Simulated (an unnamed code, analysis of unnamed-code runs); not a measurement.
# How often does Ga try the jump in AlGaN2 (P3m1)?, part 2 of 2

Aim: the prefactor of a hop in AlGaN2 (P3m1) (V_Ga hop (3.1 Å), charge −3) from the modes of the moving atom at the start and at the top of a path found beforehand. Model: a cell of 72 host atoms with 1 Ga taken out.

unnamed code; plane-wave PAW DFT, PBEsol; finite-difference force constants of the moving atom alone.

So far. Step 2 (Vibrations of the moving atom at the start point): The three modes are 247, 259 and 312 cm⁻¹: all real, a minimum for this atom with the others held.

## (3) Vibrations of the moving atom at the top of the path

The same at the top, where the mode along the path should be imaginary.

File qm3.top.modes/input.yaml:

```yaml
crystal:
  lattice:
    - [9.44005648, 0.0, 0.0]
    - [-4.72002824, 8.17532872, 0.0]
    - [0.0, 0.0, 10.19263602]
  atoms:
    - { symbol: Al, position: [0.00452901, 0.0084296, 0.50052574] }
    - { symbol: Ga, position: [0.22559739, 0.11518645, 0.25019431] }
    - { symbol: "N", position: [0.22528403, 0.11159716, 0.05864979] }
    - { symbol: "N", position: [0.00201717, 0.0041395, 0.31371577] }
    - { symbol: Al, position: [0.00289808, 0.00516275, 0.99956135] }
    - { symbol: Ga, position: [0.23539642, 0.12472299, 0.7528688] }
    - { symbol: "N", position: [0.22597508, 0.11340442, 0.55755338] }
    - { symbol: "N", position: [0.00857953, 0.01652212, 0.81538226] }
    - { symbol: Al, position: [-0.00411894, 0.34011228, 0.51163301] }
    - { symbol: Ga, position: [0.22104934, 0.44259915, 0.25184063] }
    - { symbol: "N", position: [0.2218073, 0.4428242, 0.06052101] }
    - { symbol: "N", position: [-0.00062007, 0.33538898, 0.31990658] }
    - { symbol: Al, position: [-0.00142351, 0.33526841, 0.99312092] }
    - { symbol: Ga, position: [0.2180234, 0.43698683, 0.75411954] }
    - { symbol: "N", position: [0.22283957, 0.44500523, 0.55762149] }
    - { symbol: "N", position: [0.00165585, 0.33708829, 0.81496162] }
    - { symbol: Al, position: [-0.00376341, 0.66571188, 0.50079862] }
    - { symbol: Ga, position: [0.21936756, 0.77577787, 0.24666593] }
    - { symbol: "N", position: [0.2179812, 0.77298117, 0.05420921] }
    - { symbol: "N", position: [-0.0009109, 0.6688474, 0.31331901] }
    - { symbol: Al, position: [-0.0067773, 0.66142489, 0.99295009] }
    - { symbol: Ga, position: [0.20602683, 0.76210511, 0.74881407] }
    - { symbol: "N", position: [0.21945995, 0.77427357, 0.55549774] }
    - { symbol: "N", position: [-0.01747291, 0.66515685, 0.80861745] }
    - { symbol: Al, position: [0.33113106, -0.0025466, 0.5019715] }
    - { symbol: Ga, position: [0.55231149, 0.1049877, 0.2480622] }
    - { symbol: "N", position: [0.55100417, 0.10114262, 0.05852673] }
    - { symbol: "N", position: [0.33068726, -0.00281796, 0.31479118] }
    - { symbol: Al, position: [0.33080681, -0.00368954, 0.99649743] }
    - { symbol: Ga, position: [0.55143553, 0.10269824, 0.74910756] }
    - { symbol: "N", position: [0.55344899, 0.10609351, 0.55455172] }
    - { symbol: "N", position: [0.32441515, -0.01198042, 0.81137753] }
    - { symbol: Al, position: [0.34480133, 0.34046275, 0.51171695] }
    - { symbol: Ga, position: [0.55574107, 0.4451629, 0.25009115] }
    - { symbol: "N", position: [0.55721169, 0.44407235, 0.06010003] }
    - { symbol: "N", position: [0.33551956, 0.33547779, 0.31995603] }
    - { symbol: Al, position: [0.33735194, 0.33563407, 0.99301255] }
    - { symbol: "N", position: [0.57083335, 0.44850787, 0.55265684] }
    - { symbol: "N", position: [0.33444309, 0.33728455, 0.81497601] }
    - { symbol: Al, position: [0.33242161, 0.66483007, 0.50116305] }
    - { symbol: Ga, position: [0.5557882, 0.77590939, 0.24670694] }
    - { symbol: "N", position: [0.55542616, 0.77305328, 0.05430002] }
    - { symbol: "N", position: [0.3335755, 0.66784787, 0.31369703] }
    - { symbol: Al, position: [0.33126826, 0.6625894, 0.99841413] }
    - { symbol: Ga, position: [0.55514816, 0.76182953, 0.74891667] }
    - { symbol: "N", position: [0.55527621, 0.77435285, 0.55558385] }
    - { symbol: "N", position: [0.33191864, 0.66484647, 0.81338839] }
    - { symbol: Al, position: [0.66669769, -0.00252651, 0.50203388] }
    - { symbol: Ga, position: [0.88925508, 0.11502504, 0.2502478] }
    - { symbol: "N", position: [0.8872483, 0.11129897, 0.05871991] }
    - { symbol: "N", position: [0.66616998, -0.00267915, 0.31486175] }
    - { symbol: Al, position: [0.66582805, -0.00378831, 0.9964998] }
    - { symbol: Ga, position: [0.88953923, 0.12425513, 0.7529923] }
    - { symbol: "N", position: [0.88844472, 0.11320871, 0.55763746] }
    - { symbol: "N", position: [0.66332372, -0.01213234, 0.81131963] }
    - { symbol: Al, position: [0.66449184, 0.32882726, 0.49325046] }
    - { symbol: Ga, position: [0.88874513, 0.44495031, 0.24990985] }
    - { symbol: "N", position: [0.88747812, 0.44369322, 0.05979237] }
    - { symbol: "N", position: [0.66337657, 0.32742157, 0.30784254] }
    - { symbol: Al, position: [0.66330689, 0.32676256, 1.00132809] }
    - { symbol: Ga, position: [0.7453692, 0.48868269, 0.72993351] }
    - { symbol: "N", position: [0.87841768, 0.4479675, 0.55295048] }
    - { symbol: "N", position: [0.64968862, 0.30440398, 0.82694733] }
    - { symbol: Al, position: [0.66968258, 0.66599915, 0.50096488] }
    - { symbol: Ga, position: [0.8903221, 0.78135009, 0.24701559] }
    - { symbol: "N", position: [0.89045886, 0.78019132, 0.05611495] }
    - { symbol: "N", position: [0.66914894, 0.66910172, 0.31348939] }
    - { symbol: Al, position: [0.66809197, 0.66156429, 0.99284901] }
    - { symbol: Ga, position: [0.90186295, 0.80492436, 0.74949701] }
    - { symbol: "N", position: [0.89389017, 0.78677778, 0.55489589] }
    - { symbol: "N", position: [0.6815984, 0.66544985, 0.80877644] }
  symmetry: { detect: false }
total_charge: -3
basis:
  ecutwfc: 420
  xc_grid: 2
hamiltonian:
  xc: pbesol
kpoints:
  mp_grid: { grid: [1, 1, 1], shift: [0.25, 0.25, 0.25] }
scf:
  occupations: { method: fixed }
  max_iter: 150
phonons:
  supercell: [1, 1, 1]
  displaced_sites: [60]
  amplitude: 0.02
```

Command:

```console
$ dft run input.yaml --threads 4 --pin off --max-ram 14131MiB --backend cpu --events-out ev --progress --plain --runs-dir out
```

Numbers of over 12 decimals in the logs are rounded to 6 here.

Output:

```text
[...]
Crystal: 71 atoms, lattice volume = 786.622 Å³
Basis set: ecut = 420 eV, 15335 PW (Γ), exchange–correlation on 128×128×144 points (8 copies of the dense FFT grid, shifted against one another)
Bands: 300, of which v1, the nominal top of the filled ones, is band 229 counted from 1 (228 counted from 0)
Symmetry: 1 space group operations
k-points: 1
[...]
SCF iter   1: F=—  HF=-86741.986178 eV  |F-HF|=—  |Δ(HF+E_count)|=         —  Δρ=2.99e-2  dr2=5.91e0  ethr=1.77e-3  ⟨swp⟩=5.0  Hψ=1086  notcnv=0  defer=67
[...]
SCF iter  13: F=-86739.831306 eV  HF=-86739.831306 eV  |F-HF|=1.16e-10  |Δ(HF+E_count)|=  1.75e-10  Δρ=1.37e-7  dr2=1.53e-10  ethr=1.00e-12  ⟨swp⟩=15.0  Hψ=1660  notcnv=0
SCF 1 converged in 13 iterations: F = -86739.831306 eV  dr2 = 1.53e-10
[...]
SCF iter   9: F=-86739.831184 eV  HF=-86739.831184 eV  |F-HF|=0.00e0  |Δ(HF+E_count)|=  4.07e-10  Δρ=1.02e-7  dr2=8.85e-11  ethr=1.00e-12  ⟨swp⟩=3.0  Hψ=1200  notcnv=0
SCF 2 converged in 9 iterations: F = -86739.831184 eV  dr2 = 8.85e-11
[...]
SCF iter   7: F=-86739.831589 eV  HF=-86739.831589 eV  |F-HF|=2.91e-11  |Δ(HF+E_count)|=  7.28e-11  Δρ=1.00e-7  dr2=6.72e-11  ethr=1.00e-12  ⟨swp⟩=3.0  Hψ=1000  notcnv=0
SCF 3 converged in 7 iterations: F = -86739.831589 eV  dr2 = 6.72e-11
[...]
SCF iter  10: F=-86739.826333 eV  HF=-86739.826333 eV  |F-HF|=2.91e-11  |Δ(HF+E_count)|=  8.73e-11  Δρ=9.07e-8  dr2=6.17e-11  ethr=1.00e-12  ⟨swp⟩=4.0  Hψ=906  notcnv=0
SCF 4 converged in 10 iterations: F = -86739.826333 eV  dr2 = 6.17e-11
[...]
SCF iter   7: F=-86739.826605 eV  HF=-86739.826605 eV  |F-HF|=2.91e-11  |Δ(HF+E_count)|=  1.46e-10  Δρ=1.12e-7  dr2=6.85e-11  ethr=1.00e-12  ⟨swp⟩=3.0  Hψ=977  notcnv=0
SCF 5 converged in 7 iterations: F = -86739.826605 eV  dr2 = 6.85e-11
[...]
SCF iter  10: F=-86739.828115 eV  HF=-86739.828115 eV  |F-HF|=5.82e-11  |Δ(HF+E_count)|=  2.91e-11  Δρ=8.54e-8  dr2=5.63e-11  ethr=1.00e-12  ⟨swp⟩=4.0  Hψ=909  notcnv=0
SCF 6 converged in 10 iterations: F = -86739.828115 eV  dr2 = 5.63e-11
[...]
SCF iter   7: F=-86739.829452 eV  HF=-86739.829452 eV  |F-HF|=8.73e-11  |Δ(HF+E_count)|=  8.73e-11  Δρ=1.15e-7  dr2=7.04e-11  ethr=1.00e-12  ⟨swp⟩=3.0  Hψ=984  notcnv=0
SCF 7 converged in 7 iterations: F = -86739.829452 eV  dr2 = 7.04e-11
SCF converged after 13 iterations
Free energy (F): -86739.831306 eV
[...]
Internal energy: -86739.831306 eV  (E = F + TS)
E sigma→0 (E₀):  -86739.831306 eV
Fermi energy:    9.487813 eV
[...]
--- Forces (eV/Å), atoms counted from 1 ---
  atom   1  Al    -0.00075697    -0.00634587     0.00223965
  atom   2  Ga    -0.00041373    -0.00158699    -0.00052718
  [... 21 atoms left out ...]
  atom  24  N      0.01144482     0.01675066     0.00973354
  [... 5 atoms left out ...]
  atom  30  Ga    -0.00027842    -0.00018216    -0.00410299
  [... 7 atoms left out ...]
  atom  38  N      0.00782662     0.00636142     0.01564314
  [... 17 atoms left out ...]
  atom  56  Al     0.00711073    -0.00723236    -0.01494656
  [... 3 atoms left out ...]
  atom  60  Al     0.00143703    -0.00570464    -0.00521182
  atom  61  Ga    -0.01007667    -0.00928425    -0.03374946
  atom  62  N     -0.00349704    -0.00019693     0.00219976
  atom  63  N      0.00051450    -0.00287541     0.02612806
  [... 5 atoms left out ...]
  atom  69  Ga     0.01118653    -0.01282007     0.00931699
  [... 1 atom left out ...]
  atom  71  N     -0.00892245     0.00670986     0.00427113
  max |Σ_I F_I| component: 4.30e-5 eV/Å
--- Band table (eV) ---
[...]
transpose residual: 5.4e-3 eV/Å²
[...]
frequencies among the named sites at Γ of the cell (cm⁻¹): -40.05 179.50 333.69
  unstable modes among the named sites: 1
  frequencies as built, with no sum rule (cm⁻¹): -40.05 179.50 333.70
  zero-point energy: 0.031814 eV/cell   skipped modes (ω ≤ 0): 1, of them read as no rigid motion or as one in doubt: 1 (1.000e0 modes/cell left out, lowest -40.05 cm⁻¹)
[...]
```

It took 99 s on 4 threads of Arm Neoverse V2, shared host; peak memory 1.5 GiB.

Numbers from this step:

| Property | Result |
| --- | --- |
| free energy | -86739.8313 eV |
| frequencies of moving atom | -40.05, 179.5, 333.7 cm⁻¹ (negative: imaginary) |

The three modes are 40i, 180 and 334 cm⁻¹: one imaginary, a saddle of first order for this atom with the others held.

## (4) Attempt frequency and hop rate

Analysis of the runs above: harmonic transition-state theory from the moving atom's modes alone (Vineyard), PBEsol.

It gives:

- attempt frequency: 9.989 THz

Hop rate against temperature:

```tsv
temperature (K)	hop rate (1/s)
200	7.4e-40
300	1.8e-22
400	8.6e-14
600	4.2e-5
800	0.926
1000	374
```

## (5) What came out

| Property | Result |
| --- | --- |
| attempt frequency (attempt frequency and hop rate) | 9.99 THz |

The attempt frequency, the product of the three frequencies at the start over that of the two real ones at the top (Vineyard), is 10.0 THz. With the barrier of 2.07 eV it gives 4.2e-05 hops a second at 600 K along this one path; equivalent neighbouring sites multiply that. The host's atoms were held, though they move along the path too, so the prefactor is rough. What this leaves open: one k-point off the zone centre stands for the whole zone.

[Logs are printed without paths, hosts, clocks, repeated set-up lines and the standing remarks that a program may print on its own settings, such as how far it seeks lower states.]

[Hosts, paths, dates, database ids (printed as entryN), source tags and the programs' standing remarks are cut or masked in the printed files.]
